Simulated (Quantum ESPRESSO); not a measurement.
## Bands by layer and vacuum level of monolayer T-MgBr2

Wanted: the bands by layer, the work function or ionisation potential, and valence spectra of monolayer T-MgBr2.

Program: Quantum ESPRESSO 7.5. Level of theory: DFT, PBEsol, plane waves, ultrasoft GBRV pseudopotentials, scalar-relativistic. Results are calculated unless marked as measured.

## (1) Set-up

The cell holds 3 atoms: 2 Br and 1 Mg. Cell: a = 3.810 Å, b = 3.810 Å, c = 18.130 Å, α = 90.0°, β = 90.0°, γ = 120.0°. It derives from MgBr2. How the cell was made: sheets cut from a layered crystal; 1 sheet; biaxial strain (%): 0. Regions: L1, 1 atom (1 Br); L2, 1 atom (1 Mg); L3, 1 atom (1 Br). Vacuum lies along c.

Structure file:

```cif
data_structure
_symmetry_space_group_name_H-M 'P 1'
_symmetry_Int_Tables_number 1
_cell_length_a 3.8100
_cell_length_b 3.8100
_cell_length_c 18.1300
_cell_angle_alpha 90.000
_cell_angle_beta 90.000
_cell_angle_gamma 120.000
_cell_volume 227.92
loop_
_atom_site_label
_atom_site_type_symbol
_atom_site_fract_x
_atom_site_fract_y
_atom_site_fract_z
_atom_site_occupancy
Br1 Br 0.33333 0.66667 0.58632 1
Mg2 Mg 0.00000 0.00000 0.50000 1
Br3 Br 0.66667 0.33333 0.41368 1
```

## (2) Relaxation

Levels and vacuum steps follow bond lengths, so the atoms are relaxed first. A dispersion term is on.

relax.in reads:

```
&control
  calculation = 'relax'
  prefix = 'pes'
  outdir = './tmp'
  pseudo_dir = './pp'
  tprnfor = .true.
  nstep = 45
  forc_conv_thr = 0.00117
/
&system
  ibrav = 0
  nat = 3
  ntyp = 2
  ecutwfc = 40.0
  ecutrho = 200.0
  occupations = 'smearing'
  nbnd = 20
  smearing = 'fd'
  degauss = 0.00147
  vdw_corr = 'dft-d3'
  dftd3_version = 4
/
&electrons
  conv_thr = 1.8e-08
  mixing_beta = 0.3
  electron_maxstep = 120
  mixing_mode = 'local-TF'
/
&ions
/
ATOMIC_SPECIES
Br 79.9040 br_pbesol_v1.4.uspp.F.UPF
Mg 24.3050 mg_pbesol_v1.4.uspp.F.UPF
CELL_PARAMETERS angstrom
 3.810000000 0.000000000 0.000000000
 -1.905000000 3.299556788 0.000000000
 0.000000000 0.000000000 18.130000000
ATOMIC_POSITIONS crystal
Br 0.333333333 0.666666667 0.586321015
Mg 0.000000000 0.000000000 0.500000000
Br 0.666666667 0.333333333 0.413678985
K_POINTS automatic
6 6 1 0 0 0
```

On the command line:

```sh
OMP_NUM_THREADS=1 mpirun -n 4 pw.x -nk 4 -in relax.in > relax.out
```

The log of the run:

```text
Program PWSCF v.7.5 starts

     This program is part of the open-source Quantum ESPRESSO suite
     for quantum simulation of materials; please cite
         "P. Giannozzi et al., J. Phys.:Condens. Matter 21 395502 (2009);
         "P. Giannozzi et al., J. Phys.:Condens. Matter 29 465901 (2017);
         "P. Giannozzi et al., J. Chem. Phys. 152 154105 (2020);
          URL
     in publications or presentations arising from this work. More details at

     Parallel version (MPI & OpenMP), running on       4 processor cores
     Number of MPI processes:                 4
     Threads/MPI process:                     1

     MPI processes distributed on     1 nodes
     51320 MiB available memory on the printing compute node when the environment starts

     Current dimensions of program PWSCF are:
     Max number of different atomic species (ntypx) = 10
     Max number of k-points (npk) =  40000
     Max angular momentum in pseudopotentials (lmaxx) =  4
     Message from routine setup:
     using ibrav=0 with symmetry is DISCOURAGED, use correct ibrav instead

     K-points division:     npool     =       4
     Subspace diagonalization in iterative solution of the eigenvalue problem:
     a serial algorithm will be used

     G-vector sticks info
     --------------------
     sticks:   dense  smooth     PW     G-vecs:    dense   smooth      PW
     Sum         721     583    163                73403    52667    8505

     Using Slab Decomposition

     bravais-lattice index     =            0
     lattice parameter (alat)  =       7.1999  a.u.
     unit-cell volume          =    1538.0661 (a.u.)^3
     number of atoms/cell      =            3
     number of atomic types    =            2
     number of electrons       =        24.00
     number of Kohn-Sham states=           20
     kinetic-energy cutoff     =      40.0000  Ry
     charge density cutoff     =     200.0000  Ry
     scf convergence threshold =      1.8E-08
     mixing beta               =       0.3000
     number of iterations used =            8  local-TF  mixing
     energy convergence thresh.=      1.0E-04
     force convergence thresh. =      1.2E-03
     Exchange-correlation= SLA  PW   PSX  PSC
                           (   1   4  10   8   0   0   0)
     nstep                     =           45

     celldm(1)=   7.199857  celldm(2)=   0.000000  celldm(3)=   0.000000
     celldm(4)=   0.000000  celldm(5)=   0.000000  celldm(6)=   0.000000

     crystal axes: (cart. coord. in units of alat)
               a(1) = (   1.000000   0.000000   0.000000 )
               a(2) = (  -0.500000   0.866025   0.000000 )
               a(3) = (   0.000000   0.000000   4.758530 )

     reciprocal axes: (cart. coord. in units 2 pi/alat)
               b(1) = (  1.000000  0.577350 -0.000000 )
               b(2) = (  0.000000  1.154701  0.000000 )
               b(3) = (  0.000000 -0.000000  0.210149 )

     PseudoPot. # 1 for Br read from file:
     ./pp/br_pbesol_v1.4.uspp.F.UPF
     Pseudo is Ultrasoft + core correction, Zval =  7.0
     Generated by new atomic code, or converted to UPF format
     Using radial grid of  879 points,  6 beta functions with:
                l(1) =   0
                l(2) =   0
                l(3) =   1
                l(4) =   1
                l(5) =   2
                l(6) =   2
     Q(r) pseudized with  8 coefficients,  rinner =    1.200   1.200   1.200
                                                       1.200   1.200

     PseudoPot. # 2 for Mg read from file:
     ./pp/mg_pbesol_v1.4.uspp.F.UPF
     Pseudo is Ultrasoft, Zval = 10.0
     Generated by new atomic code, or converted to UPF format
     Using radial grid of  821 points,  7 beta functions with:
                l(1) =   0
                l(2) =   0
                l(3) =   0
                l(4) =   1
                l(5) =   1
                l(6) =   2
                l(7) =   2
     Q(r) pseudized with  8 coefficients,  rinner =    1.200   1.200   1.200
                                                       1.200   1.200

     atomic species   valence    mass     pseudopotential
     Br                7.00    79.90400     Br( 1.00)
     Mg               10.00    24.30500     Mg( 1.00)

     12 Sym. Ops., with inversion, found

   Cartesian axes

     site n.     atom                  positions (alat units)
         1        Br     tau(   1) = (  -0.0000000   0.5773503   2.7900262  )
         2        Mg     tau(   2) = (   0.0000000   0.0000000   2.3792651  )
         3        Br     tau(   3) = (   0.5000000   0.2886751   1.9685039  )

     --------------------------------------------
     DFT-D3 Dispersion Correction (3-body terms):
     --------------------------------------------
       Reference C6 values for interpolation:

         atom   Coordination number   C6
         Mg         0.000          1366.75
         Mg         0.963           902.54
         Mg         1.950           351.12
         Br         0.000           334.26
         Br         0.997           338.48

       Values used:

         atom   Coordination number  R0_AB[au]  C6      C8
         Br         3.206            3.181    338.47  21401.43
         Mg         6.446            3.292    351.12  31436.69
         Br         3.206            3.181    338.47  21401.43

         Molecular C6 ( Ry / a.u.^6 ) =      3020.53

     number of k points=     7  Fermi-Dirac smearing, width (Ry)=  0.0015
                       cart. coord. in units 2pi/alat
        k(    1) = (   0.0000000   0.0000000   0.0000000), wk =   0.0555556
        k(    2) = (   0.0000000   0.1924501   0.0000000), wk =   0.3333333
        k(    3) = (   0.0000000   0.3849002   0.0000000), wk =   0.3333333
        k(    4) = (   0.0000000  -0.5773503   0.0000000), wk =   0.1666667
        k(    5) = (   0.1666667   0.2886751   0.0000000), wk =   0.3333333
        k(    6) = (   0.1666667   0.4811252   0.0000000), wk =   0.6666667
        k(    7) = (   0.3333333   0.5773503   0.0000000), wk =   0.1111111

     Dense  grid:    73403 G-vectors     FFT dimensions: (  36,  36, 160)

     Smooth grid:    52667 G-vectors     FFT dimensions: (  30,  30, 144)

     Estimated max dynamical RAM per process >     120.49 MB

     Estimated total dynamical RAM >     428.20 MB

     Initial potential from superposition of free atoms

     starting charge      23.6997, renormalised to      24.0000

     negative rho (up, down):  4.376E-04 0.000E+00
     Starting wfcs are   13 randomized atomic wfcs +    7 random wfcs

     total cpu time spent up to now is        3.4 secs

[...]
6.0756   6.0756   6.1785   6.5614

     the Fermi energy is    -1.1766 ev

!    total energy              =    -206.50523649 Ry
     estimated scf accuracy    <          3.7E-10 Ry
     smearing contrib. (-TS)   =       0.00000000 Ry
     internal energy E=F+TS    =    -206.50523649 Ry

     The total energy is F=E-TS. E is the sum of the following terms:
     one-electron contribution =    -640.31513698 Ry
     hartree contribution      =     318.30921704 Ry
     xc contribution           =     -56.07180065 Ry
     ewald contribution        =     171.60523531 Ry
     DFT-D3 Dispersion         =      -0.03275120 Ry

     convergence has been achieved in  10 iterations

[...]
Forces acting on atoms (cartesian axes, Ry/au):

     atom    1 type  1   force =    -0.00000000    0.00000000    0.00012074
     atom    2 type  2   force =     0.00000000    0.00000000    0.00000000
     atom    3 type  1   force =     0.00000000   -0.00000000   -0.00012074

     Total force =     0.000171     Total SCF correction =     0.000015
     Energy error            =      1.3E-04 Ry
     Gradient error          =      1.2E-04 Ry/Bohr

     number of scf cycles    =   6
     number of bfgs steps    =   5

     energy             old  =    -206.5051053642 Ry
     energy             new  =    -206.5052364947 Ry

     CASE: energy            _new < energy            _old

     new trust radius        =       0.0009835891 bohr
     new conv_thr            =       0.0000000002 Ry

ATOMIC_POSITIONS (crystal)
Br               0.3333333330        0.6666666670        0.5827413141
Mg               0.0000000000        0.0000000000        0.5000000000
Br               0.6666666670        0.3333333330        0.4172586859

     XML data file
     NEW-OLD atomic charge density approx. for the potential

     negative rho (up, down):  7.946E-05 0.000E+00

     total cpu time spent up to now is       94.3 secs

     per-process dynamical memory:    66.1 Mb

     Self-consistent Calculation

     iteration #  1     ecut=    40.00 Ry     beta= 0.30
     Davidson diagonalization with overlap
     ethr =  1.00E-06,  avg # of iterations =  2.0

     Threshold (ethr) on eigenvalues was too large:
     Diagonalizing with lowered threshold

     Davidson diagonalization with overlap
     ethr =  7.67E-09,  avg # of iterations =  5.0

     negative rho (up, down):  7.949E-05 0.000E+00

     total cpu time spent up to now is       96.2 secs

     total energy              =    -206.50523658 Ry
     estimated scf accuracy    <       0.00000004 Ry

     iteration #  2     ecut=    40.00 Ry     beta= 0.30
     Davidson diagonalization with overlap
     ethr =  1.65E-10,  avg # of iterations =  5.1

     negative rho (up, down):  8.032E-05 0.000E+00

     total cpu time spent up to now is       97.5 secs

     total energy              =    -206.50523660 Ry
     estimated scf accuracy    <       0.00000003 Ry

     iteration #  3     ecut=    40.00 Ry     beta= 0.30
     Davidson diagonalization with overlap
     ethr =  1.31E-10,  avg # of iterations =  2.0

     negative rho (up, down):  8.040E-05 0.000E+00

     total cpu time spent up to now is       98.7 secs

     total energy              =    -206.50523660 Ry
     estimated scf accuracy    <          1.4E-09 Ry

     iteration #  4     ecut=    40.00 Ry     beta= 0.30
     Davidson diagonalization with overlap
     ethr =  5.80E-12,  avg # of iterations =  5.1

     negative rho (up, down):  8.046E-05 0.000E+00

     total cpu time spent up to now is      100.0 secs

     total energy              =    -206.50523661 Ry
     estimated scf accuracy    <          8.2E-10 Ry

     iteration #  5     ecut=    40.00 Ry     beta= 0.30
     Davidson diagonalization with overlap
     ethr =  3.44E-12,  avg # of iterations =  1.1

     negative rho (up, down):  8.070E-05 0.000E+00

     total cpu time spent up to now is      101.2 secs

     total energy              =    -206.50523661 Ry
     estimated scf accuracy    <          7.1E-10 Ry

     iteration #  6     ecut=    40.00 Ry     beta= 0.30
     Davidson diagonalization with overlap
     ethr =  2.98E-12,  avg # of iterations =  1.0

     negative rho (up, down):  7.942E-05 0.000E+00

     total cpu time spent up to now is      102.0 secs

     End of self-consistent calculation

          k = 0.0000 0.0000 0.0000 (  6603 PWs)   bands (ev):

[...]
4.1678   5.0188   5.0188   5.2484

          k = 0.0000 0.1925 0.0000 (  6581 PWs)   bands (ev):

[...]
4.0973   4.8090   5.1181   5.4884

          k = 0.0000 0.3849 0.0000 (  6570 PWs)   bands (ev):

[...]
4.7331   5.3454   5.6073   5.7797

          k = 0.0000-0.5774 0.0000 (  6588 PWs)   bands (ev):

   -77.7109 -44.6704 -44.6680 -44.6678 -16.9943 -16.8502  -7.3728  -6.7999
    -5.1754  -5.0658  -4.5572  -4.3752   1.5134   2.7902   3.3013   4.6920
     5.7057   6.0892   6.2426   6.5607

          k = 0.1667 0.2887 0.0000 (  6559 PWs)   bands (ev):

   -77.7110 -44.6690 -44.6682 -44.6677 -17.2747 -16.9104  -6.7647  -5.9958
    -5.5140  -4.7075  -4.5599  -4.2636   2.5938   3.4310   3.4905   4.3259
     4.4531   4.9067   5.1518   5.5634

          k = 0.1667 0.4811 0.0000 (  6581 PWs)   bands (ev):

   -77.7109 -44.6700 -44.6683 -44.6680 -17.0079 -16.8386  -7.1157  -6.5762
    -5.6854  -5.2208  -4.7379  -4.4053   2.2535   3.5388   3.9787   4.6087
     5.3177   5.5675   6.1784   6.3602

          k = 0.3333 0.5774 0.0000 (  6567 PWs)   bands (ev):

   -77.7109 -44.6694 -44.6694 -44.6679 -16.8649 -16.8649  -6.9040  -6.3764
    -6.3764  -5.7367  -4.6058  -4.6058   2.5087   4.1747   4.1747   5.6120
     6.0765   6.0765   6.1792   6.5598

     the Fermi energy is    -1.1773 ev

!    total energy              =    -206.50523661 Ry
     estimated scf accuracy    <          9.6E-11 Ry
     smearing contrib. (-TS)   =       0.00000000 Ry
     internal energy E=F+TS    =    -206.50523661 Ry

     The total energy is F=E-TS. E is the sum of the following terms:
     one-electron contribution =    -640.22621643 Ry
     hartree contribution      =     318.26445113 Ry
     xc contribution           =     -56.07145891 Ry
     ewald contribution        =     171.56073599 Ry
     DFT-D3 Dispersion         =      -0.03274839 Ry

     convergence has been achieved in   6 iterations

     negative rho (up, down):  7.942E-05 0.000E+00

     Forces acting on atoms (cartesian axes, Ry/au):

     atom    1 type  1   force =     0.00000000    0.00000000   -0.00000248
     atom    2 type  2   force =     0.00000000    0.00000000    0.00000000
     atom    3 type  1   force =    -0.00000000   -0.00000000    0.00000248

     Total force =     0.000004     Total SCF correction =     0.000022
     SCF correction compared to forces is large: reduce conv_thr to get better values
     Energy error            =      1.1E-07 Ry
     Gradient error          =      2.5E-06 Ry/Bohr

     bfgs converged in   7 scf cycles and   6 bfgs steps
     (criteria: energy <  1.0E-04 Ry, force <  1.2E-03 Ry/Bohr)

     End of BFGS Geometry Optimization

     Final energy             =    -206.5052366094 Ry

     File ./tmp/pes.bfgs deleted, as requested
Begin final coordinates

ATOMIC_POSITIONS (crystal)
Br               0.3333333330        0.6666666670        0.5827413141
Mg               0.0000000000        0.0000000000        0.5000000000
Br               0.6666666670        0.3333333330        0.4172586859
End final coordinates

     XML data file, charge density, pseudopotentials, collected wavefunctions

     Called by init_run:

     Called by electrons:

     Called by c_bands:

     Called by *egterg:

     Called by h_psi:
                                        0.00s GPU  (     700 calls)

     General routines

     Parallel routines

=------------------------------------------------------------------------------=
   JOB DONE.
=------------------------------------------------------------------------------=
```

Wall time 1.7 min (4 MPI ranks of Intel Xeon at 2.70GHz, shared host).

Relaxation path:

```
step  energy less that of the first step (eV)  largest force (eV/Å)
   1                                   0.0000                0.3718
   2                                  -0.0054                0.3306
   3                                  -0.0106                0.2840
   4                                  -0.0168                0.2126
   5                                  -0.0228                0.1030
   6                                  -0.0246                0.0031
   7                                  -0.0246                0.0001
```

The atoms that moved most (Å):

```
atom     dx     dy      dz  length
 Br1  0.000  0.000  -0.065   0.065
 Br3  0.000  0.000   0.065   0.065
```

The relaxed structure:

```xyz
3
Lattice="3.8100 0.0000 0.0000 -1.9050 3.2996 0.0000 0.0000 0.0000 18.1300" Properties=species:S:1:pos:R:3
Br    0.0000    2.1997   10.5651
Mg    0.0000    0.0000    9.0650
Br    1.9050    1.0999    7.5649
```

This step gave:

* free energy: -2809.6469 eV
* Fermi energy: -1.177 eV
* gap on the k-mesh: 4.846 eV

The relaxation ends 8.2 meV an atom lower, with a largest force of 6.4e-5 eV/Å.

(Continued in part 2 of 4.)

[Logs are printed without paths, hosts, clocks, repeated set-up lines and the standing remarks that a program may print on its own settings, such as how far it seeks lower states.]

[Hosts, paths, dates, database ids (printed as entryN), source tags and the programs' standing remarks are cut or masked in the printed files.]

[Maps of the electrostatic potential energy from the unnamed code leave out the sawtooth potential of an applied field or a dipole correction, so their vacuum need not be flat; work functions include it.]
